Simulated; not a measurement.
# The antisite Zn_Se in ZnSe (F-43m) at charge 0, part 2 of 2

Aim: the structure, spin and electronic states of Zn_Se in ZnSe (F-43m) with charge 0. The model is a cell of 54 host atoms with 1 Se taken out and 1 Zn put in.

Plane-wave PAW DFT, r2SCAN; relaxation and single points of a defect supercell.

So far: Set-up; Relaxing the atoms, r2SCAN.

## 3. Levels and charges at this geometry

Level of this step: plane-wave PAW DFT, r2SCAN; single point of a neutral defect supercell on the structure relaxed with r2SCAN; PAW set soft_1.

Defect states can disperse in a cell of this size, so the energy is taken again at a 2×2×2 shifted mesh, on the relaxed structure. This run also reports how far each state near the gap is spread.

The sampling is now a 2×2×2 shifted mesh.

q0.point/input.yaml reads:

```yaml
crystal:
  checkpoint: "../q0.relax.run"
  host: checkpoint
basis:
  ecutwfc: 500
  xc_grid: 2
hamiltonian:
  xc: r2scan
  pseudopotentials: { kind: paw, paw: { folder: soft_1 } }
kpoints:
  mp_grid: { grid: [2, 2, 2], shift: [0.5, 0.5, 0.5] }
scf:
  occupations: { method: fermi_dirac, width: 0.01 }
  max_iter: 80
output:
  forces: true
  eigenvalues: true
  charged_corrections:
    epsilon: 7.48
    static_epsilon: 10.54
    defect_position: [0.416667, 0.416667, 0.416667]
  eigenstates: { localisation: true }
  populations: true
  band_densities: [{ bands: [v1, v1] }, { bands: [c1, c1] }]
  write_density: true
  write_potential: true
  volumetric_format: npy
  elf: true
checkpoint:
  read: "../q0.relax.run"
  write: "../q0.point.run"
  compress: false
  write_wavefunctions: false
  write_every: 100000
```

Command:

```
> dft run input.yaml --threads 5 --pin off --max-ram 37683MiB --backend cuda --events-out ev --progress --plain --runs-dir out
```

Numbers of over 12 decimals in the logs are rounded to 6 here.

Output:

```text
[...]
crystal.checkpoint: the structure is that of <dir>, a `relax` run, at its step 12: its result, under r2scan at a charge of 0 e; 54 atoms read, 0 with a starting moment; crystal.structure_sha256 for this input is
[...]
GPU FFT provider: cuFFT
GPU libraries: cuBLAS 13.8.2, cuFFT 12.4.0, cuSOLVER 12.3.4
Crystal: 54 atoms, lattice volume = 1227.092 Å³
Basis set: ecut = 500 eV, 30923 PW (Γ), exchange–correlation on 180×180×180 points (8 copies of the dense FFT grid, shifted against one another)
Bands: 452, of which v1, the nominal top of the filled ones, is band 376 counted from 1 (375 counted from 0)
Symmetry: 1 space group operations
[...]
k-points: 4 of 8 (time reversal used)
[...]
Stability of the state it starts from, as read at its close in the unpolarized treatment: not read negative (Ritz values of 1 − χ₀K, real part plus size of imaginary part, from 0.95 to 1.1, by its mixing steps under no symmetry)
[...]
GPU buffer pool allocated for 729000 grid points (all kernels)
[...]
SCF iter   9: F=-235591.785121 eV  HF=-235591.785121 eV  |F-HF|=1.63e-8  |Δ(HF+E_count)|=   4.33e-7  Δρ=2.03e-6  dr2=5.58e-8  dr2_τ=9.83e-10  ethr=1.33e-11  ⟨swp⟩=7.0  Hψ=12001  notcnv=0
SCF 1 converged in 9 iterations: F = -235591.785121 eV  dr2 = 5.58e-8
[...]
SCF converged after 9 iterations
Free energy (F): -235591.785121 eV
[...]
Internal energy: -235591.785121 eV  (E = F + TS)
E sigma→0 (E₀):  -235591.785121 eV
Fermi energy:    7.477915 eV
[...]
--- Forces (eV/Å), atoms counted from 1 ---
  atom   1  Zn    -0.01457001    -0.01693648    -0.01672866
  atom   2  Se     0.02925880     0.03947666     0.03254251
  [... 7 atoms left out ...]
  atom  10  Se     0.00692384     0.07697224     0.07215404
  [... 1 atom left out ...]
  atom  12  Se     0.04082922     0.03866520     0.04319806
  [... 11 atoms left out ...]
  atom  24  Se     0.02115606     0.01404618    -0.01180944
  [... 2 atoms left out ...]
  atom  27  Zn    -0.15355011    -0.10777224    -0.10946534
  atom  28  Zn     0.02799841     0.17712900     0.17875624
  atom  29  Zn     0.01871060    -0.10541200    -0.09922101
  [... 2 atoms left out ...]
  atom  32  Se     0.02695761    -0.01608370     0.00434239
  atom  33  Zn     0.01743650    -0.09948845    -0.10458548
  [... 11 atoms left out ...]
  atom  45  Zn    -0.04220400    -0.12464194    -0.12532088
  atom  46  Se     0.08468908     0.07287382     0.07632197
  [... 8 atoms left out ...]
  max |Σ_I F_I| component: 3.89e-4 eV/Å
--- Band table (eV) ---
[...]
[... further k-points left out ...]
--- Löwdin populations: 54 sites ---
  site symbol       q [e]
     0     Zn     10.7068
     1     Se     17.1058
  [... 7 atoms left out ...]
     9     Se     17.1047
  [... 1 atom left out ...]
    11     Se     17.1138
  [... 11 atoms left out ...]
    23     Se     17.0980
  [... 2 atoms left out ...]
    26     Zn     10.9502
    27     Zn     11.5560
    28     Zn     11.0283
  [... 2 atoms left out ...]
    31     Se     17.0982
    32     Zn     11.0260
  [... 11 atoms left out ...]
    44     Zn     10.8322
    45     Se     17.0978
  [... 8 atoms left out ...]
  spilling = 0.007346 (of n_electrons = 752.000000)
--- Band densities, each state counted as filled ---
  window                                       electrons  max residual (eV)  cut levels
  bands: [v1, v1]                               2.000000             1.8e-9           0
  bands: [c1, c1]                               2.000000             8.1e-5           0
```

The job ended after 13 s (1 × NVIDIA H100 80GB HBM3 with 5 threads of AMD EPYC 7R13 (Zen 3), shared host; peak memory 2.9 GiB; 48 s of CPU time).

Under r2SCAN at a 2×2×2 shifted mesh the largest force component on this structure is 0.18 eV/Å, so it isn't at rest in these settings.

States next to the filling edge at the first k-point, on the run's own zero (eigenstates.tsv). The participation number counts the atoms that a state is spread over, of 54; bands count from 0.

```csv
spin,band,energy (eV),occupation,participation,largest share on,share
both,370,5.548,2.00,36.1,Se24,0.06
both,371,5.656,2.00,35.6,Se16,0.06
both,372,5.678,2.00,34.8,Se24,0.06
both,373,6.021,2.00,35.7,Se38,0.05
both,374,6.023,2.00,36.4,Se6,0.04
both,375,6.986,2.00,10.6,Zn28,0.20
both,376,8.187,0.00,8.4,Zn28,0.24
both,377,8.729,0.00,7.5,Zn28,0.27
both,378,8.749,0.00,50.2,Zn37,0.03
both,379,9.319,0.00,47.6,Zn9,0.03
both,380,9.471,0.00,25.0,Zn29,0.11
```

Under r2SCAN at the first k-point of a 2×2×2 shifted mesh, the highest filled state is spread over 11 of 54 atoms, and the lowest empty one, 1.20 eV above it, is spread over 8 of 54 atoms.

Valence electrons by atom (Löwdin), nearest atoms first, with the excess over far atoms of the same element, which can also hold differences between inequivalent host sites (the log counts sites from 0):

```
atom  distance from the centre (Å)  electrons  excess
Zn28                          0.24     11.556   0.846
Zn29                          2.29     11.028   0.319
Zn33                          2.29     11.026   0.316
Zn27                          2.58     10.950   0.241
Zn45                          2.66     10.832   0.123
Se32                          3.77     17.098  -0.009
Se24                          3.77     17.098  -0.009
Se46                          3.86     17.098  -0.009
```

Smooth density of the highest filled band in the ac plane at fractional y = 0.417, through the centre, with atoms of Se and Zn within 0.45 Å of it.

Values in units of 1e-2 Å⁻³, 13 rows by 16 columns, each cell a mean:
```
0.1 0.0 0.0 0.0 0.1 0.4 1.1 1.4 0.4 0.0 0.0 0.0 0.3 0.7 0.5 0.3
0.6 0.1 0.0 0.0 0.1 0.5 1.2 0.6 0.2 0.0 0.0 0.0 0.0 0.1 0.3 0.7
1.4 0.3 0.4 0.1 0.2 0.7 1.3 1.7 0.4 0.0 0.0 0.1 0.1 0.0 0.1 0.8
0.2 0.4 1.8 0.3 0.1 0.8 1.9 0.9 0.2 0.0 0.0 0.1 0.0 0.1 0.0 0.1
0.0 0.3 0.7 0.3 2.3 4.3 0.9 0.8 0.2 0.0 0.0 0.0 0.1 0.1 0.0 0.0
0.0 0.0 0.0 0.3 2.3 3.9 3.2 0.8 0.1 0.0 0.0 0.0 0.0 0.0 0.0 0.0
0.1 0.2 0.1 0.0 0.5 2.2 3.1 1.4 0.2 0.0 0.1 0.1 0.0 0.0 0.1 0.1
0.4 0.1 0.4 0.1 0.5 0.8 4.5 1.1 0.3 0.1 0.1 0.1 0.1 0.1 0.1 0.2
0.3 0.2 0.2 0.1 0.8 3.4 4.9 3.8 2.3 1.0 0.3 0.1 0.1 0.1 0.1 0.2
0.1 0.0 0.0 0.0 0.2 1.4 3.2 3.8 2.6 1.3 0.5 0.0 0.0 0.0 0.0 0.0
0.1 0.0 0.0 0.0 0.1 0.6 0.8 0.5 0.5 0.3 0.2 0.5 0.2 0.0 0.0 0.0
0.1 0.0 0.1 0.0 0.1 0.6 1.5 1.5 0.2 0.0 0.4 1.0 0.4 0.1 0.0 0.0
0.1 0.1 0.1 0.0 0.2 0.7 1.7 1.0 0.2 0.0 0.1 0.1 0.5 0.9 0.3 0.1
```
Columns run along a (12.0 Å), rows up along c (12.0 Å). Atoms in or near the plane, at fractional coordinates: Se at (0.08, 0.08), Se at (0.10, 0.41), Se at (0.08, 0.75), Se at (0.42, 0.07), Zn at (0.42, 0.41), Zn at (0.31, 0.64), Se at (0.42, 0.75), Se at (0.75, 0.07), Se at (0.74, 0.41), Se at (0.76, 0.74).

Smooth density of the lowest empty band in the ac plane at fractional y = 0.417, through the centre, with atoms of Se and Zn within 0.45 Å of it.

Values in units of 1e-2 Å⁻³, 13 rows by 16 columns, each cell a mean:
```
0.1 0.1 0.1 0.1 0.1 0.2 0.4 0.5 0.2 0.1 0.0 0.1 0.4 0.8 0.6 0.3
0.2 0.1 0.0 0.0 0.0 0.1 0.2 0.2 0.1 0.1 0.1 0.1 0.1 0.2 0.2 0.3
0.4 0.3 0.2 0.0 0.0 0.2 0.2 0.2 0.1 0.0 0.0 0.1 0.1 0.0 0.1 0.2
0.1 0.2 0.6 0.1 0.1 0.1 0.3 0.2 0.0 0.0 0.0 0.1 0.1 0.1 0.0 0.0
0.0 0.2 0.3 0.3 1.1 1.7 0.2 0.1 0.1 0.0 0.0 0.0 0.1 0.1 0.0 0.0
0.0 0.0 0.1 0.6 1.3 1.3 1.0 0.5 0.2 0.0 0.0 0.1 0.1 0.1 0.1 0.1
0.4 0.4 0.3 0.8 2.5 2.3 1.0 2.2 1.2 0.2 0.5 0.3 0.7 0.5 0.4 0.5
1.5 0.2 1.6 0.7 3.5 5.4 6.3 4.9 5.4 2.3 0.9 1.2 0.8 1.5 1.1 1.2
1.0 0.5 1.6 0.6 2.1 5.8 3.2 1.6 6.2 6.3 2.1 1.0 1.1 0.6 1.0 1.1
0.4 0.1 0.1 0.1 0.4 2.0 2.3 0.8 1.6 3.5 2.5 0.4 0.2 0.1 0.2 0.4
0.1 0.1 0.0 0.0 0.1 0.2 0.3 0.2 0.1 0.3 0.3 0.4 0.3 0.1 0.0 0.0
0.1 0.1 0.1 0.0 0.0 0.3 0.5 0.4 0.1 0.0 0.4 1.1 0.6 0.1 0.0 0.0
0.1 0.1 0.1 0.0 0.1 0.2 0.4 0.3 0.1 0.0 0.0 0.1 0.5 0.6 0.3 0.1
```
Columns run along a (12.0 Å), rows up along c (12.0 Å). Atoms in or near the plane, at fractional coordinates: Se at (0.08, 0.08), Se at (0.10, 0.41), Se at (0.08, 0.75), Se at (0.42, 0.07), Zn at (0.42, 0.41), Zn at (0.31, 0.64), Se at (0.42, 0.75), Se at (0.75, 0.07), Se at (0.74, 0.41), Se at (0.76, 0.74).

Electrostatic potential energy in the ac plane at fractional y = 0.417, through the centre, with atoms of Se and Zn within 0.45 Å of it. With pseudopotentials it is smooth inside the atoms' cores, unlike the true potential.

Ten even steps from '0' (-17 eV) to '9' (11 eV), each cell a mean:
```
4788788875247875578863368866788742
5789999987657899999986457899999875
7889999999887899999998878899999998
5568999999864468999999876789999997
2343589999842543699999622347999996
2698358888863797368999726973699997
6368526753465367337888853896278888
7743236610004643357754676332268755
3788788720000488888852258876688731
4689999973000179999986457899999874
7789999998633589999998878899999998
7668999999877789999998766789999998
5223589999851137899998423358999998
5278537999830000589998429953799998
7349934899861000168998735983488888
7753324788887300058888874322478644
4787667888778876688887778766788631
5789999998877899999987678899999875
7889999999888899999998888899999998
6567999999987789999999876789999998
2343589999852235899998622347999996
2698358999852784479998627963699997
6368526888873599348888844895378888
7743236875577434237876775332378755
```
Columns run along a (12.0 Å; values clipped at the 3rd and 97th percentile), rows up along c (12.0 Å). Atoms in or near the plane, at fractional coordinates: Se at (0.08, 0.08), Se at (0.10, 0.41), Se at (0.08, 0.75), Se at (0.42, 0.07), Zn at (0.42, 0.41), Zn at (0.31, 0.64), Se at (0.42, 0.75), Se at (0.75, 0.07), Se at (0.74, 0.41), Se at (0.76, 0.74).

## 4. Summary of results

```
charge                                                                 : 0
total moment                                                           : none, the run has no spin polarisation
energy gained in the first finished relaxation of this state as set up : 1.23 eV, from the randomly displaced start
largest displacement from the ideal sites                              : 0.76 Å
neighbours of Zn28                                                     : Zn 2.35, Zn 2.46, Zn 2.46, Zn 2.64, Se 3.76, Se 3.78, Se 3.79 Å
move of Zn28 off its site                                              : 0.23 Å
highest filled state at the first k-point                              : spread over 11 of 54 atoms
lowest empty state at the first k-point                                : 1.20 eV above it, spread over 8 of 54 atoms
```

**Reading.** At charge 0 the cell relaxes by 1.23 eV from its start (a figure that depends in part on that start) in its first finished relaxation; after the last one (r2SCAN) atoms stand up to 0.76 Å from the ideal sites; at the first k-point the highest filled state is spread over 11 of 54 atoms and the lowest empty one lies 1.20 eV above it. place-levels (r2SCAN) holds charge 0 at 0 μB, and puts (+1/0) at 1.20 eV and (0/−1) at 1.75 eV above the valence top, with a gap of 1.86 eV. The energy fell by 1.231 eV from the randomly displaced start; against the sites as typed, Zn29 ends farthest off, by 0.76 Å, once the mean shift is taken out. Keep in mind: r2SCAN makes the gap too small and tends to spread out bound carriers; force components of up to 0.18 eV/Å remain in a run at the final settings.

[Logs are printed without paths, hosts, clocks, repeated set-up lines and the standing remarks that a program may print on its own settings, such as how far it seeks lower states.]

[Hosts, paths, dates, database ids (printed as entryN), source tags and the programs' standing remarks are cut or masked in the printed files.]

[A defect's name tells the site on which it was built; relaxed atoms can leave that site.]

[For some hosts the program warned that the k-mesh of the response run may be too coarse for force constants and the static dielectric constant; such warnings are not shown here.]
